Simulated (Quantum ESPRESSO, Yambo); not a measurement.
Two runs on MgO (Periclase).

The database entry behind the starting cell differs from later determinations by our own check (about 0.1 % long), so it need not match the best structure at ambient conditions.

```
Mg O
1.0
     0.00000    2.10850    2.10850
     2.10850    0.00000    2.10850
     2.10850    2.10850    0.00000
Mg O
1 1
Direct
  0.00000 0.00000 0.00000
  0.50000 0.50000 0.50000
```

The cell and positions come from the Crystallography Open Database and are kept as given unless a step says otherwise.

The first (Yambo, G0W0 on PBE, norm-conserving files, 4×4×4 mesh, 86 bands, screening to 210.9 eV, Godby-Needs plasmon pole) moved the gap on the mesh from 4.73 eV to 6.96 eV.

Question: What gap does the second give (Yambo, evGW on PBE, norm-conserving files, 4×4×4 mesh, 86 bands, screening to 210.9 eV, Godby-Needs plasmon pole, carried to self-consistency)?

7.97 eV, that is +1.01 eV from the first. Updating W too weakens the screening and widens the gap further.

The 4×4×4 mesh is coarse for this cell, which bears on the long-range parts of exchange and screening.

Measured cost of this study's runs, whether or not they are used above (PBE, MgO, 2 atoms, cutoff 76 Ry), all on 4 MPI ranks of Arm Neoverse V1, shared host:

| program | run | k-mesh | bands | runs | wall time |
| --- | --- | --- | --- | --- | --- |
| Quantum ESPRESSO's pw.x | SCF | 8×8×8 | – | 1 | 2.2 s |
| Quantum ESPRESSO's pw.x | states at fixed density | 4×4×4 | 86 | 1 | 2 s |

Each time is that of one step. Some steps read the files of earlier runs, which need not all be listed here.

[Paths, hosts, dates, memory and timing lines, banners, echoed tables and standing remarks are left out of the program output.]

[Logs are printed without paths, hosts, clocks, repeated set-up lines and the standing remarks that a program may print on its own settings, such as how far it seeks lower states.]

[Runs of the session that timed out or met a known fault of the program may be left out.]

[Hosts, paths, dates, database ids (printed as entryN), source tags and the programs' standing remarks are cut or masked in the printed files.]

[This study's Quantum ESPRESSO runs used version 7.5.]
